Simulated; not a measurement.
# Cost against accuracy in the optics of H2PtO2 (model structure)

How far do the settings move the optical read-outs of H2PtO2 (model structure)? The cell was made here by substitution or stacking, whether or not such a phase is known.

Method: DFT, PBE, plane-wave PAW, default files, scalar-relativistic, independent-particle optical response without local fields.

## Step 1: Set-up

The cell holds 5 atoms: 1 Pt, 2 O and 2 H. Its edges and angles: a = 3.262 Å, b = 3.262 Å, c = 32.034 Å, α = 90.0°, β = 90.0°, γ = 60.4°. All Ni replaced by Pt in a single layer of NiH2O2. Vacuum lies along c. The height across the vacuum is the one that the program set for its solve, not the one typed.

As a file:

```cif
data_structure
_symmetry_space_group_name_H-M 'P 1'
_symmetry_Int_Tables_number 1
_cell_length_a 3.2617
_cell_length_b 3.2617
_cell_length_c 32.0339
_cell_angle_alpha 90.000
_cell_angle_beta 90.000
_cell_angle_gamma 60.395
_cell_volume 296.32
loop_
_atom_site_label
_atom_site_type_symbol
_atom_site_fract_x
_atom_site_fract_y
_atom_site_fract_z
_atom_site_occupancy
Pt1 Pt 0.33173 0.33173 0.31188 1
O2 O 0.66345 0.66345 0.27898 1
O3 O 0.00000 0.00000 0.34479 1
H4 H 0.66349 0.66349 0.24762 1
H5 H 0.99997 0.99997 0.37614 1
```

## Step 2: Relaxation

The structure was built or cut out here, so it is relaxed before any spectrum is computed.

This step: DFT, PBE, plane-wave PAW, default files, scalar-relativistic, relaxation.

Contents of input.yaml:

```yaml
crystal:
  lattice:
    - [3.26174914, 0.0, 0.0]
    - [1.61134631, 2.83594261, 0.0]
    - [0.0, 0.0, 19.98172411]
  atoms:
    - { symbol: Pt, position: [0.33172704, 0.33172704, 0.5] }
    - { symbol: O, position: [0.66345408, 0.66345408, 0.44725202] }
    - { symbol: O, position: [0.0, 0.0, 0.55274798] }
    - { symbol: H, position: [0.66348674, 0.66348674, 0.39698205] }
    - { symbol: H, position: [0.99996735, 0.99996735, 0.60301795] }
  periodic: [true, true, false]
kpoints:
  mp_grid: { grid: [9, 9, 1] }
scf:
  occupations: { method: fermi_dirac, width: 0.05 }
hamiltonian:
  xc: pbe
  pseudopotentials: { kind: paw }
output:
  forces: true
  stress: true
relax:
  f_tol: 0.02
  max_steps: 50
  cell: {}
```

Run with:

```bash
$ dft run input.yaml --threads 4 --pin off --max-ram 8192MiB --backend cpu --events-out ev --progress --plain --runs-dir out
```

Numbers of over 12 decimals in the logs are rounded to 6 here.

Log:

```text
[...]
cell:  # Å, volume = 383.6841 Å³
    - [3.617692, -0.174814, 0]
    - [1.635194, 3.231779, 0]
    - [0, 0, 32.033905]
  atoms:
    - { symbol: Pt, position: [0.331727, 0.331727042, 0.311884] }
    - { symbol: O, position: [0.646584, 0.646584, 0.287983] }
    - { symbol: O, position: [0.016870, 0.016870, 0.335785] }
    - { symbol: H, position: [0.646661, 0.646661, 0.257534] }
    - { symbol: H, position: [1.016794, 1.016794, 0.366234] }
[key lines of the parts left out:]
SCF converged after 7 iterations
Free energy (F): -13686.210339 eV
Fermi energy:    -2.497250 eV
P = ½ c Tr σ = 0.0371 N/m
```

Elapsed: 17 s, on 4 threads of AMD EPYC 9R45, shared host; peak memory 0.87 GiB; 60 s of CPU time.

With the open boundary the program solves in a cell lengthened to 32.0 Å along the normal; volumes below are of that cell.

Relaxation path:

```
step  energy less that of the first step (eV)  largest force component (eV/Å)  volume (Å³)
   1                                   0.0000                          0.8044       296.32
   2                                  -0.4113                          0.5661       324.94
   3                                  -0.6268                          0.0651       354.68
   4                                  -0.6300                          0.0568       362.81
   5                                  -0.6378                          0.0359       361.05
   6                                  -0.6136                          0.3414       357.72
   7                                  -0.6420                          0.0377       360.63
   8                                  -0.6364                          0.1365       359.91
   9                                  -0.6449                          0.0080       361.07
  10                                  -0.6446                          0.0071       361.53
  11                                  -0.6448                          0.0036       361.30
 12*                                  -0.7897                          0.0155       361.30
  13                                  -0.8174                          0.0241       373.66
  14                                  -0.8154                          0.1745       383.53
  15                                  -0.8231                          0.0528       381.88
  16                                  -0.8233                          0.0207       381.88
  17                                  -0.8233                          0.0049       381.81
 18*                                  -0.8424                          0.0073       381.81
  19                                  -0.8421                          0.0182       383.68
 20*                                  -0.8433                          0.0185       383.68
```

Relaxation steps marked * repeat the geometry before them on a plane-wave basis chosen anew for their cell, so energy and pressure can jump there. Relaxation steps 6, 8 were tried and not accepted.

The run keeps the 4 symmetry operations that it works with, so distortions that break them were not tested.

```
cell as run  before  after   change
      a (Å)   3.262  3.622  +11.0 %
      b (Å)   3.262  3.622  +11.0 %
      γ (°)   60.40  65.93   +9.2 %
```

The atoms that moved most (Å, along periodic axes as changes of fractional coordinates times the final cell, across vacuum about the mean position):

```
atom      dx      dy      dz  length
  H5   0.088   0.051  -0.317   0.333
  H4  -0.088  -0.051   0.317   0.333
  O2  -0.089  -0.052   0.288   0.306
  O3   0.089   0.052  -0.288   0.306
```

The relaxation ends with a largest force component of 0.018 eV/Å.

## Step 3: Spectrum

With the density converged, the vertical transitions are summed over the zone.

This step: DFT, PBE, plane-wave PAW, default files, scalar-relativistic, independent-particle optical response without local fields.

Contents of input.yaml:

```yaml
crystal:
  lattice:
    - [3.6176921598, -0.174814106, 0.0]
    - [1.6351938517, 3.2317793245, 0.0]
    - [0.0, 0.0, 18.48]
  atoms:
    - { symbol: Pt, position: [0.331727042, 0.331727042, 0.5] }
    - { symbol: O, position: [0.6465844378, 0.6465844378, 0.4585694322] }
    - { symbol: O, position: [0.0168696462, 0.0168696462, 0.5414305678] }
    - { symbol: H, position: [0.6466605197, 0.6466605197, 0.4057876322] }
    - { symbol: H, position: [1.0167935643, 1.0167935643, 0.5942123678] }
kpoints:
  mp_grid: { grid: [11, 11, 1] }
scf:
  occupations: { method: fermi_dirac, width: 0.05 }
hamiltonian:
  xc: pbe
  pseudopotentials: { kind: paw }
output:
  optics:
    e_range: [0, 12]
    de: 0.05
    sigma: 0.05
    drude_damping: 0.1
    nscf_kmesh: { grid: [16, 16, 1] }
    bands: { spectra_wanted_up_to: 12 }
```

Log:

```text
[...]
Crystal: 5 atoms, lattice volume = 221.343 Å³
Basis set: ecut = 420 eV, 4301 PW (Γ)
Bands: 21, of which v1, the nominal top of the filled ones, is band 16 counted from 1 (15 counted from 0)
[...]
k-points: 36 of 121
[...]
SCF 1 converged in 10 iterations: F = -13686.214060 eV  dr2 = 1.24e-12
[...]
SCF converged after 10 iterations
Free energy (F): -13686.214060 eV
[...]
Fermi energy:    0.009986 eV
[...]
(head of the table of spectra)
# intraband_term = drude
# n_periodic_directions = 2
# eps1_interband_at_0(xx yy zz xy xz yz) = 9.581668 16.838033 1.842343 -6.385541 0.013250 0.007711
# eps1_interband_at_0_completed(xx yy zz) = 9.658538 16.918245 1.911504
# k_sum = mesh_cells
# eps2_relative_error = 0.0017
# drude_weight_relative_error = 0.0023
# eps1_interband_at_0_relative_error = 0.0139
# f_sum_interband_n_eff(xx yy zz) = 13.065454 12.279085 14.756319
# f_sum_interband_n_eff_momentum_only(xx yy zz) = 10.774157 10.116689 12.357168
# fermi_ev = 0.019025
# fermi_mp_grid = 16 16 1
# fermi_mp_shift = 0 0 0
# occupation_method = fermi_dirac
# smearing_width_ev = 5e-2
# drude_damping_ev = 1e-1
# drude_plasma_energy_squared_ev2(xx yy zz xy xz yz) = 3.161638 4.046923 0.000000 -0.779044 0.000000 0.000000
# drude_plasma_energy_ev(xx yy zz) = 1.778099 2.011697 0.000000
# f_sum_intraband_n_eff(xx yy zz) = 0.507532 0.649645 0.000000
# f_sum_n_eff(xx yy zz) = 13.572985 12.928730 14.756319 of n_electrons = 32.000000
```

Elapsed: 23 s, on 4 threads; peak memory 2 GiB; 82 s of CPU time.

This step gave:

| Quantity | Value |
| --- | --- |
| strongest absorbance peak | 5.963 eV |
| peak absorbance | 7.798 % |
| bands summed | 57 |
| spectra valid up to | 18.06 eV |
| program's estimate of the k-sum error in Im epsilon | 0.17 % |
| electrons in the f-sum | 13.57 |

The absorbance of the free sheet has structure finer than the step of the table below, so its rows give means over 0.5 eV, whole bins alone (the curve runs from 0.3 to 12 eV). Peaks (eV: height): E ∥ x 1.45: 4.62, 4.45: 5.21, 5.95: 7.77, 7.95: 6.24, 8.95: 6.63, 10.30: 7.12, 11.50: 5.55; E ∥ y 4.30: 5.66, 4.50: 5.33, 5.95: 5.61, 7.95: 3.97, 8.95: 4.51, 10.35: 5.46, 11.45: 6.46.

Absorbance of the free sheet against photon energy; means over each step:

```
photon energy (eV)  E ∥ x (%)  E ∥ y (%)
               1.0      0.984      0.697
               1.5       3.40       1.58
               2.0       2.81       2.43
               2.5       1.57       2.41
               3.0      0.807       1.18
               3.5      0.862      0.747
               4.0       1.56       2.25
               4.5       4.39       4.75
               5.0       3.90       3.89
               5.5       4.96       4.26
               6.0       5.94       4.41
               6.5       3.60       2.73
               7.0       3.53       2.94
               7.5       4.22       3.53
               8.0       5.26       3.54
               8.5       3.45       2.59
               9.0       5.15       3.52
               9.5       3.33       2.42
              10.0       5.12       3.69
              10.5       5.83       4.55
              11.0       4.95       4.20
              11.5       4.86       5.18
```

## Step 4: Uniaxial strain, x +4.0 %

How does the response follow a deformation of the cell?

input.yaml, as its differences from that of step 3:

```diff
@@ -2,4 +2,4 @@
   lattice:
-    - [3.6176921598, -0.174814106, 0.0]
-    - [1.6351938517, 3.2317793245, 0.0]
+    - [3.7623998462, -0.174814106, 0.0]
+    - [1.7006016058, 3.2317793245, 0.0]
     - [0.0, 0.0, 18.48]
@@ -12,3 +12,3 @@
 kpoints:
-  mp_grid: { grid: [11, 11, 1] }
+  mp_grid: { grid: [10, 11, 1] }
 scf:
@@ -24,3 +24,3 @@
     drude_damping: 0.1
-    nscf_kmesh: { grid: [16, 16, 1] }
+    nscf_kmesh: { grid: [14, 16, 1] }
     bands: { spectra_wanted_up_to: 12 }
```

Log:

```text
[...]
Crystal: 5 atoms, lattice volume = 230.197 Å³
Basis set: ecut = 420 eV, 4505 PW (Γ)
Bands: 21, of which v1, the nominal top of the filled ones, is band 16 counted from 1 (15 counted from 0)
[...]
k-points: 56 of 110
[...]
SCF 1 converged in 10 iterations: F = -13686.173147 eV  dr2 = 5.62e-12
[...]
SCF converged after 10 iterations
Free energy (F): -13686.173147 eV
[...]
Fermi energy:    -0.319913 eV
[...]
(head of the table of spectra)
# intraband_term = drude
# n_periodic_directions = 2
[...]
# eps1_interband_at_0_completed(xx yy zz) = 28.105081 17.579649 1.862218
# k_sum = mesh_cells
# eps2_relative_error = 0.0006
# drude_weight_relative_error = 0.0023
# eps1_interband_at_0_relative_error = 0.0089
# f_sum_interband_n_eff(xx yy zz) = 12.687754 12.229508 14.494267
# f_sum_interband_n_eff_momentum_only(xx yy zz) = 10.528694 10.129794 12.190234
# fermi_ev = -0.323256
# fermi_mp_grid = 14 16 1
# fermi_mp_shift = 0 0 0
# occupation_method = fermi_dirac
# smearing_width_ev = 5e-2
# drude_damping_ev = 1e-1
[...]
# drude_plasma_energy_ev(xx yy zz) = 1.929402 1.878347 0.000000
# f_sum_intraband_n_eff(xx yy zz) = 0.621484 0.589029 0.000000
# f_sum_n_eff(xx yy zz) = 13.309239 12.818537 14.494267 of n_electrons = 32.000000
```

Run time: 35 s. Hardware: 4 threads; peak memory 2.4 GiB.

This step gave:

- strongest absorbance peak: 5.560 eV
- peak absorbance: 7.668 %
- spectra valid up to: 17.90 eV
- program's estimate of the k-sum error in Im epsilon: 0.06 %
- electrons in the f-sum: 13.31

The atoms keep their fractional positions in the strained cell; they aren't relaxed.

The absorbance of the free sheet, E ∥ x has structure finer than the step of the table below, so its rows give means over 0.5 eV, whole bins alone (the curve runs from 0.3 to 12 eV). Peaks (eV: height): base run 1.45: 4.62, 4.45: 5.21, 5.95: 7.77, 7.95: 6.24, 8.95: 6.63, 10.30: 7.12, 11.50: 5.55; uniaxial strain, x +4.0 % 1.30: 5.24, 4.10: 4.01, 5.10: 4.58, 5.55: 7.65, 8.00: 5.30, 9.00: 5.62, 9.85: 5.92.

The runs together, line E ∥ x. Absorbance of the free sheet, E ∥ x against photon energy; means over each step:

```
photon energy (eV)  base run (%)  uniaxial strain, x +4.0 % (%)
               1.0         0.984                           1.82
               1.5          3.40                           3.24
               2.0          2.81                           2.21
               2.5          1.57                           1.24
               3.0         0.807                          0.505
               3.5         0.862                           1.02
               4.0          1.56                           3.22
               4.5          4.39                           3.28
               5.0          3.90                           4.00
               5.5          4.96                           5.42
               6.0          5.94                           4.02
               6.5          3.60                           3.19
               7.0          3.53                           3.42
               7.5          4.22                           3.76
               8.0          5.26                           4.86
               8.5          3.45                           3.68
               9.0          5.15                           4.66
               9.5          3.33                           4.29
              10.0          5.12                           5.56
              10.5          5.83                           4.70
              11.0          4.95                           4.08
              11.5          4.86                           3.74
```

The strongest peak goes from 5.96 to 5.56 eV, at 1.5 times the base run's time.

## Step 5: Outcome

```yaml
strongest_absorbance_peak: 5.96 eV
peak_absorbance: 7.80 %
```

In the base run the highest peak of the absorbance, the carriers’ rise at the lowest energies apart, is 7.8 % of normally incident light, at 5.96 eV (E ∥ x, up to 12 eV). The carriers' damping of 0.1 eV is typed, not computed; it shapes the response at the lowest energies. The run has no spin polarisation; magnetic order or correlation, untested here, could change the spectrum. Spin-orbit coupling is left out although heavy atoms are present. In the base run the cell is 18.5 Å high, and the in-plane polarisability is (ε − 1) times that height over 4π; a run in another cell uses its own height. The Fermi-Dirac width of 0.05 eV acts as an electron temperature of 580 K in the carriers' term.

[Logs are printed without paths, hosts, clocks, repeated set-up lines and the standing remarks that a program may print on its own settings, such as how far it seeks lower states.]

[Hosts, paths, dates, database ids (printed as entryN), source tags and the programs' standing remarks are cut or masked in the printed files.]
